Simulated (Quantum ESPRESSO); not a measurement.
# Magnetic starts on AlNi3

Several magnetic starts are tried on AlNi3.

Program: Quantum ESPRESSO 7.5. Level of theory: PBE; plane waves, collinear spin, no spin–orbit coupling. Results are calculated unless marked as measured.

## (1) Set-up

The structure is cubic, space group Pm-3m (No. 221). The conventional cell has a = 3.523 Å, b = 3.523 Å, c = 3.523 Å, α = 90.00°, β = 90.00°, γ = 90.00°. Al has 12 Ni at 2.49 Å nearest. Nearest to Ni lie 4 Al at 2.49 Å and 8 Ni at 2.49 Å. Farther neighbours are not listed.

The cell comes from a database of computed structures, and need not be the one that the compound takes in experiment.

## (2) Probe run

One run in the crystal's own cell, under PBE, Quantum ESPRESSO with GBRV potentials, shows which elements keep a moment. Transition or f elements with 0.3 μB or more enter the spin model; moments induced on other atoms do not.

pw.in reads:

```
&control
  calculation = 'scf'
  prefix = 'pw'
  outdir = './tmp/'
  pseudo_dir = './pseudo/'
  verbosity = 'low'
/
&system
  ibrav = 0
  nat = 4
  ntyp = 2
  ecutwfc = 45
  ecutrho = 360
  nbnd = 45
  occupations = 'smearing'
  smearing = 'fd'
  degauss = 0.00734986
  nspin = 2
  starting_magnetization(2) = 0.0556
/
&electrons
  conv_thr = 1.0e-08
  electron_maxstep = 120
  mixing_beta = 0.3
  mixing_mode = 'plain'
/
ATOMIC_SPECIES
  Al 26.9815 Al.upf
  Ni 58.6934 Ni.upf
CELL_PARAMETERS angstrom
  3.52305473 0.00000000 0.00000000
  0.00000000 3.52305473 0.00000000
  0.00000000 0.00000000 3.52305473
ATOMIC_POSITIONS crystal
  Al 0.00000000 0.00000000 0.00000000
  Ni 0.00000000 0.50000000 0.50000000
  Ni 0.50000000 0.00000000 0.50000000
  Ni 0.50000000 0.50000000 0.00000000
K_POINTS automatic
  9 9 9 0 0 0
```

Command:

```
> OMP_NUM_THREADS=1 mpirun -n 4 pw.x -nk 4 -in pw.in > pw.out
```

Log:

```text
Program PWSCF v.7.5 starts
[...]
unit-cell volume          =     295.0902 (a.u.)^3
     number of atoms/cell      =            4
[...]
number of electrons       =        57.00
     number of Kohn-Sham states=           45
     kinetic-energy cutoff     =      45.0000  Ry
     charge density cutoff     =     360.0000  Ry
     scf convergence threshold =      1.0E-08
[...]
Exchange-correlation=  SLA  PW   PBX  PBC
[...]
atomic species   magnetization
[...]
48 Sym. Ops., with inversion, found
[...]
number of k points=    35  Fermi-Dirac smearing, width (Ry)=  0.0073
[...]
iteration #  1     ecut=    45.00 Ry     beta= 0.30
[...]
total energy              =   -1000.65456929 Ry
     estimated scf accuracy    <     138.21851793 Ry
     total magnetization       =     0.31 Bohr mag/cell
     absolute magnetization    =     0.40 Bohr mag/cell
     iteration #  2     ecut=    45.00 Ry     beta= 0.30
[...]
total energy              =   -1034.76486225 Ry
     estimated scf accuracy    <      23.02222449 Ry
     total magnetization       =     0.07 Bohr mag/cell
     absolute magnetization    =     0.16 Bohr mag/cell
     iteration #  3     ecut=    45.00 Ry     beta= 0.30
[...]
total energy              =   -1036.97064323 Ry
     estimated scf accuracy    <       1.18243511 Ry
     total magnetization       =     0.54 Bohr mag/cell
     absolute magnetization    =     0.76 Bohr mag/cell
[...]
total energy              =   -1036.67152805 Ry
[...]
iteration # 18     ecut=    45.00 Ry     beta= 0.30
[...]
total energy              =   -1036.67149773 Ry
     estimated scf accuracy    <       0.00000002 Ry
     total magnetization       =     0.06 Bohr mag/cell
     absolute magnetization    =     0.08 Bohr mag/cell
     iteration # 19     ecut=    45.00 Ry     beta= 0.30
[...]
Magnetic moment per site  (integrated on atomic sphere of radius R)
     atom   1 (R=0.292)  charge=  1.2923  magn= -0.0001
     atom   2 (R=0.292)  charge= 16.7984  magn=  0.0017
     atom   3 (R=0.292)  charge= 16.7984  magn=  0.0017
     atom   4 (R=0.292)  charge= 16.7984  magn=  0.0017
     End of self-consistent calculation
 ------ SPIN UP ------------
          k = 0.0000 0.0000 0.0000 (  1503 PWs)   bands (ev):
   -86.8149 -86.7814 -86.7814 -47.2754 -47.2754 -47.2754 -47.2069 -47.2069
   -47.2069 -47.1121 -47.1121 -47.1121   5.9578  11.7446  12.4980  12.4980
    12.9315  12.9315  12.9315  14.9177  14.9177  14.9177  15.7460  15.7460
[...]
31.3464  31.3464  31.3464  36.4143  37.5536
          k = 0.0000 0.0000 0.1111 (  1482 PWs)   bands (ev):
[...]
31.3377  33.0962  33.0962  36.8275  37.9316
          k = 0.0000 0.0000 0.2222 (  1494 PWs)   bands (ev):
[...]
31.3147  35.2876  35.2876  37.2511  37.6094
[...]
[... cut ...]
[...]
k = 0.3333 0.4444 0.4444 (  1504 PWs)   bands (ev):
[...]
35.8991  37.0330  37.2789  38.0499  38.2385
          k = 0.4444 0.4444 0.4444 (  1508 PWs)   bands (ev):
[...]
15.0207  15.2913  15.2913  15.9056  16.1856  16.2870  16.2870  19.9972
    20.5499  20.5499  21.1100  33.5069  33.5069  35.5025  36.4834  36.8299
    36.8299  37.3788  37.3788  37.8826  38.6441
     the Fermi energy is    16.2290 ev
!    total energy              =   -1036.67153587 Ry
     estimated scf accuracy    <          2.2E-09 Ry
     smearing contrib. (-TS)   =      -0.01024174 Ry
     internal energy E=F+TS    =   -1036.66129414 Ry
     The total energy is F=E-TS. E is the sum of the following terms:
     one-electron contribution =    -686.79859571 Ry
     hartree contribution      =     377.90280625 Ry
     xc contribution           =    -111.24568035 Ry
     ewald contribution        =    -616.51982432 Ry
     total magnetization       =     0.00 Bohr mag/cell
     absolute magnetization    =     0.01 Bohr mag/cell
     convergence has been achieved in  19 iterations
=------------------------------------------------------------------------------=
   JOB DONE.
=------------------------------------------------------------------------------=
```

Elapsed: 42 s, on 4 MPI ranks of Arm Neoverse V1, shared host; peak memory 0.43 GiB; 2.8 min of CPU time.

No atom keeps a moment above 0.05 μB.

The run ends non-magnetic; no element reaches 0.3 μB.

## (3) Parallel++ start

The parallel start is run again with a narrower occupation width, which is kinder to small moments.

Changes to pw.in since step 2:

```diff
@@ -16,3 +16,3 @@
   smearing = 'fd'
-  degauss = 0.00734986
+  degauss = 0.00587989
   nspin = 2
```

Log:

```text
[banner, memory and clock lines left out]
Program PWSCF v.7.5 starts
[...]
unit-cell volume          =     295.0902 (a.u.)^3
     number of atoms/cell      =            4
[...]
number of electrons       =        57.00
     number of Kohn-Sham states=           45
     kinetic-energy cutoff     =      45.0000  Ry
     charge density cutoff     =     360.0000  Ry
     scf convergence threshold =      1.0E-08
[...]
Exchange-correlation=  SLA  PW   PBX  PBC
[...]
atomic species   magnetization
[...]
48 Sym. Ops., with inversion, found
[...]
number of k points=    35  Fermi-Dirac smearing, width (Ry)=  0.0059
[...]
iteration #  1     ecut=    45.00 Ry     beta= 0.30
[...]
total energy              =   -1000.65154343 Ry
     estimated scf accuracy    <     138.22368641 Ry
     total magnetization       =     0.32 Bohr mag/cell
     absolute magnetization    =     0.40 Bohr mag/cell
     iteration #  2     ecut=    45.00 Ry     beta= 0.30
[...]
total energy              =   -1034.76477403 Ry
     estimated scf accuracy    <      23.02293109 Ry
     total magnetization       =     0.07 Bohr mag/cell
     absolute magnetization    =     0.16 Bohr mag/cell
     iteration #  3     ecut=    45.00 Ry     beta= 0.30
[...]
total energy              =   -1036.96922212 Ry
     estimated scf accuracy    <       1.18556420 Ry
     total magnetization       =     0.54 Bohr mag/cell
     absolute magnetization    =     0.75 Bohr mag/cell
[...]
total energy              =   -1036.66974001 Ry
[...]
iteration # 15     ecut=    45.00 Ry     beta= 0.30
[...]
total energy              =   -1036.66974490 Ry
     estimated scf accuracy    <       0.00000002 Ry
     total magnetization       =     0.50 Bohr mag/cell
     absolute magnetization    =     0.62 Bohr mag/cell
     iteration # 16     ecut=    45.00 Ry     beta= 0.30
[...]
Magnetic moment per site  (integrated on atomic sphere of radius R)
     atom   1 (R=0.292)  charge=  1.2923  magn= -0.0115
     atom   2 (R=0.292)  charge= 16.7982  magn=  0.1828
     atom   3 (R=0.292)  charge= 16.7982  magn=  0.1828
     atom   4 (R=0.292)  charge= 16.7982  magn=  0.1828
     End of self-consistent calculation
 ------ SPIN UP ------------
          k = 0.0000 0.0000 0.0000 (  1503 PWs)   bands (ev):
   -86.9398 -86.9065 -86.9065 -47.3954 -47.3954 -47.3954 -47.3194 -47.3194
   -47.3194 -47.2419 -47.2419 -47.2419   5.9674  11.7051  12.4409  12.4409
    12.8354  12.8354  12.8354  14.8322  14.8322  14.8322  15.6643  15.6643
[...]
31.3362  31.3362  31.3362  36.4139  37.5334
          k = 0.0000 0.0000 0.1111 (  1482 PWs)   bands (ev):
[...]
31.3290  33.0927  33.0927  36.8258  37.9142
          k = 0.0000 0.0000 0.2222 (  1494 PWs)   bands (ev):
[...]
31.3100  35.2894  35.2894  37.2442  37.6065
[...]
[... cut ...]
[...]
k = 0.3333 0.4444 0.4444 (  1504 PWs)   bands (ev):
[...]
35.8978  37.0248  37.2729  38.0575  38.2457
          k = 0.4444 0.4444 0.4444 (  1508 PWs)   bands (ev):
[...]
15.0893  15.3629  15.3629  15.9161  16.3106  16.4025  16.4025  20.0377
    20.6163  20.6163  21.1668  33.4961  33.4961  35.4995  36.4693  36.8282
    36.8282  37.3653  37.3653  37.8666  38.6447
     the Fermi energy is    16.2320 ev
!    total energy              =   -1036.66974504 Ry
     estimated scf accuracy    <          2.4E-09 Ry
     smearing contrib. (-TS)   =      -0.00610788 Ry
     internal energy E=F+TS    =   -1036.66363717 Ry
     The total energy is F=E-TS. E is the sum of the following terms:
     one-electron contribution =    -686.79288981 Ry
     hartree contribution      =     377.89733203 Ry
     xc contribution           =    -111.24825507 Ry
     ewald contribution        =    -616.51982432 Ry
     total magnetization       =     0.49 Bohr mag/cell
     absolute magnetization    =     0.62 Bohr mag/cell
     convergence has been achieved in  16 iterations
```

Wall time 33 s (4 MPI ranks); peak memory 0.44 GiB; 2.2 min of CPU time.

Spin moment in the sphere by atom:

```csv
atom,spin moment in the sphere (μB)
Al1,-0.011
Ni2,0.183
Ni3,0.183
Ni4,0.183
```

The run ends ferromagnetic.

## (4) Compensated q=(0,0,1/2) +−+−+− start

Some crystals lose a parallel moment but keep an opposed one, so this pattern is tried.

pw.in reads:

```
&control
  calculation = 'scf'
  prefix = 'pw'
  outdir = './tmp/'
  pseudo_dir = './pseudo/'
  verbosity = 'low'
/
&system
  ibrav = 0
  nat = 8
  ntyp = 3
  ecutwfc = 45
  ecutrho = 360
  nbnd = 82
  occupations = 'smearing'
  smearing = 'fd'
  degauss = 0.00587989
  nspin = 2
  starting_magnetization(2) = 0.0556
  starting_magnetization(3) = -0.0556
/
&electrons
  conv_thr = 2.0e-08
  electron_maxstep = 120
  mixing_beta = 0.3
  mixing_mode = 'plain'
/
ATOMIC_SPECIES
  Al 26.9815 Al.upf
  Ni1 58.6934 Ni.upf
  Ni2 58.6934 Ni.upf
CELL_PARAMETERS angstrom
  3.52305473 0.00000000 0.00000000
  0.00000000 3.52305473 0.00000000
  0.00000000 0.00000000 7.04610945
ATOMIC_POSITIONS crystal
  Al 0.00000000 0.00000000 0.00000000
  Al 0.00000000 0.00000000 0.50000000
  Ni1 0.00000000 0.50000000 0.25000000
  Ni2 0.00000000 0.50000000 0.75000000
  Ni1 0.50000000 0.00000000 0.25000000
  Ni2 0.50000000 0.00000000 0.75000000
  Ni1 0.50000000 0.50000000 0.00000000
  Ni2 0.50000000 0.50000000 0.50000000
K_POINTS automatic
  9 9 5 0 0 0
```

Log:

```text
[banner, memory and clock lines left out]
Program PWSCF v.7.5 starts
[...]
unit-cell volume          =     590.1804 (a.u.)^3
     number of atoms/cell      =            8
[...]
number of electrons       =       114.00
     number of Kohn-Sham states=           82
     kinetic-energy cutoff     =      45.0000  Ry
     charge density cutoff     =     360.0000  Ry
[...]
internal energy E=F+TS    =   -2073.32529342 Ry
     The total energy is F=E-TS. E is the sum of the following terms:
     one-electron contribution =   -1373.60643300 Ry
     hartree contribution      =     755.81245226 Ry
     xc contribution           =    -222.49166344 Ry
     ewald contribution        =   -1233.03964923 Ry
     total magnetization       =    -0.00 Bohr mag/cell
     absolute magnetization    =     0.00 Bohr mag/cell
     convergence has been achieved in  23 iterations
[key lines of the parts left out:]
!    total energy              =   -2073.33924792 Ry
the Fermi energy is    16.2174 ev
```

Wall time 4.1 min (4 MPI ranks); peak memory 1 GiB.

No atom keeps a moment above 0.05 μB.

The run ends non-magnetic.

## (5) Compensated q=(1/2,1/2,1/2) +−+−+− start

Some crystals lose a parallel moment but keep an opposed one, so this pattern is tried.

This run holds the same structure in another cell (a 3.523 → 7.046 Å, b 3.523 → 4.982 Å, c 7.046 → 4.982 Å, α 90.0 → 60.0°, β 90.0 → 45.0°, γ 90.0 → 45.0°).

pw.in reads:

```
&control
  calculation = 'scf'
  prefix = 'pw'
  outdir = './tmp/'
  pseudo_dir = './pseudo/'
  verbosity = 'low'
/
&system
  ibrav = 0
  nat = 8
  ntyp = 3
  ecutwfc = 45
  ecutrho = 360
  nbnd = 82
  occupations = 'smearing'
  smearing = 'fd'
  degauss = 0.00587989
  nspin = 2
  starting_magnetization(2) = 0.0556
  starting_magnetization(3) = -0.0556
/
&electrons
  conv_thr = 2.0e-08
  electron_maxstep = 120
  mixing_beta = 0.3
  mixing_mode = 'plain'
/
ATOMIC_SPECIES
  Al 26.9815 Al.upf
  Ni1 58.6934 Ni.upf
  Ni2 58.6934 Ni.upf
CELL_PARAMETERS angstrom
  7.04610945 0.00000000 0.00000000
  3.52305473 3.52305473 0.00000000
  3.52305473 0.00000000 3.52305473
ATOMIC_POSITIONS crystal
  Al 0.00000000 0.00000000 0.00000000
  Al 0.50000000 0.00000000 0.00000000
  Ni1 0.50000000 0.50000000 0.50000000
  Ni2 0.00000000 0.50000000 0.50000000
  Ni1 0.00000000 0.00000000 0.50000000
  Ni2 0.50000000 0.00000000 0.50000000
  Ni1 0.00000000 0.50000000 0.00000000
  Ni2 0.50000000 0.50000000 0.00000000
K_POINTS automatic
  9 9 9 0 0 0
```

Log:

```text
Program PWSCF v.7.5 starts
[...]
unit-cell volume          =     590.1804 (a.u.)^3
     number of atoms/cell      =            8
[...]
number of electrons       =       114.00
     number of Kohn-Sham states=           82
     kinetic-energy cutoff     =      45.0000  Ry
     charge density cutoff     =     360.0000  Ry
     scf convergence threshold =      2.0E-08
[...]
Exchange-correlation=  SLA  PW   PBX  PBC
[...]
total energy              =   -2073.33907881 Ry
     estimated scf accuracy    <       0.00007668 Ry
     total magnetization       =    -0.00 Bohr mag/cell
     absolute magnetization    =     0.08 Bohr mag/cell
     iteration # 13     ecut=    45.00 Ry     beta= 0.30
[...]
total energy              =   -2073.33908147 Ry
     estimated scf accuracy    <       0.00001981 Ry
     total magnetization       =    -0.00 Bohr mag/cell
     absolute magnetization    =     0.07 Bohr mag/cell
     iteration # 14     ecut=    45.00 Ry     beta= 0.30
```

Elapsed: 8.2 min, on 4 MPI ranks; peak memory 1.3 GiB.

The run was stopped unfinished when the time set aside for it ran out, so what it printed is not taken as a result.

## (6) What came out

| Property | Result |
| --- | --- |
| start “parallel +++” | ferromagnetic, largest moment 0.183 μB, 0.0 meV an atom |
| start “compensated q=(0,0,1/2) +−+−+−” | non-magnetic, largest moment 0.001 μB, 1.9 meV an atom |

In words: AlNi3 kept no moment of 0.3 μB in the first parallel run. Of the further starts the lowest ends ferromagnetic, with moments up to 0.18 μB. Moments of this size hang on the mesh and the occupation width. Energies are taken at zero occupation width, and those of different cells carry their own mesh errors.

[Logs and program files are shortened in this print: banners, set-up blocks, solver, clock and traceback lines can be left out without a mark of their own.]

[Logs are printed without paths, hosts, clocks, repeated set-up lines and the standing remarks that a program may print on its own settings, such as how far it seeks lower states.]

[Hosts, paths, dates, database ids (printed as entryN), source tags and the programs' standing remarks are cut or masked in the printed files.]

[Where a cell is said to come from a database of computed structures, the database is the Materials Project.]
